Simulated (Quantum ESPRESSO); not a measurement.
## Mo: heat capacity C_V against temperature, fitted and tested on a withheld row

System: Mo, 1 Mo in the cell, space group Im-3m. Cell as run: a = 2.695, b = 2.695, c = 2.695 Å, angles 109.5, 109.5, 109.5°, 1 atoms. From the study “Mo (Im-3m): electron-phonon coupling”.

Method: DFT LDA, scalar-relativistic, plane waves, PseudoDojo norm-conserving pseudopotentials (Quantum ESPRESSO 7.5). Settings shared by all rows: cutoff 80 Ry, 16×16×16 k-mesh, Marzari-Vanderbilt occupations, smearing width 0.02 Ry, 4×4×4 q-mesh, acoustic sum rule “crystal”, DOS mesh 20×20×20. These are harmonic frequencies at zero temperature: anharmonic shifts and linewidths and thermal expansion are left out.

Harmonic thermodynamic functions per atom, summed over the density of states scaled to three modes an atom; melting is ignored.

Computed values, one withheld:

| temperature (K) | heat capacity C_V (J/mol-atom/K) |
| --- | --- |
| 0 | 0.00 |
| 50 | 3.64 |
| 100 | 13.40 |
| 200 | 21.05 |
| 300 | 23.10 |
| 400 | 23.88 |
| 500 | ? |
| 600 | 24.46 |
| 700 | 24.59 |
| 800 | 24.67 |
| 900 | 24.73 |
| 1000 | 24.77 |

**Question.** Choose a law, fit it, and give the withheld heat capacity C_V (temperature = 500 K).

**Law.** At high temperature the harmonic heat capacity approaches 3R as C_V = 3R (1 − Θ²/20T² + b/T⁴), a parabola in 1/T², with Θ the second-moment Debye temperature. Only rows above 0.85 × 3R are used. In symbols, C_V = c0 + c1 w + c2 w², w = 10⁴/T², with heat capacity C_V in J/mol-atom/K.

**Fit.** Least squares on 7 rows gives c0 = 24.945, c1 = -17.6409 and c2 = 9.3416.

| temperature (K) | w | computed | fit | computed − fit |
| --- | --- | --- | --- | --- |
| 300 | 0.11111 | 23.10 | 23.100 | 0.000 |
| 400 | 0.0625 | 23.88 | 23.879 | 0.001 |
| 600 | 0.027778 | 24.46 | 24.462 | -0.002 |
| 700 | 0.020408 | 24.59 | 24.589 | 0.001 |
| 800 | 0.015625 | 24.67 | 24.672 | -0.002 |
| 900 | 0.012346 | 24.73 | 24.729 | 0.001 |
| 1000 | 0.01 | 24.77 | 24.770 | 0.000 |

The intercept, 24.95, stands against 3R = 24.94 J/(mol K). From the linear term, Θ = √(−20 × 10⁴ c1 / c0) = 376 K.

**Prediction.** At temperature = 500 K, w = 0.04, so the law predicts 24.254 J/mol-atom/K. The computed value is 24.26 J/mol-atom/K, within one unit of its last digit of the prediction. The row lies between fitted rows, so this is an interpolation. The miss is of the size of the rounding of the printed values.

Measured cost of this study's runs, whether or not they are used above (LDA, Mo, 1 atom, k-mesh 16×16×16, cutoff 80 Ry, q-mesh 4×4×4), on shared hosts:

| program | run | hardware | wall time |
| --- | --- | --- | --- |
| Quantum ESPRESSO's ph.x | phonons by linear response | 4 MPI ranks of Arm Neoverse V1 | 50 min |
| Quantum ESPRESSO's matdyn.x | phonon density of states, Eliashberg function | 1 thread of Arm Neoverse V1 | 49 s |

Each time is that of one step. Some steps read the files of earlier runs, which need not all be listed here.

[Hosts, paths, dates, database ids (printed as entryN), source tags and the programs' standing remarks are cut or masked in the printed files.]
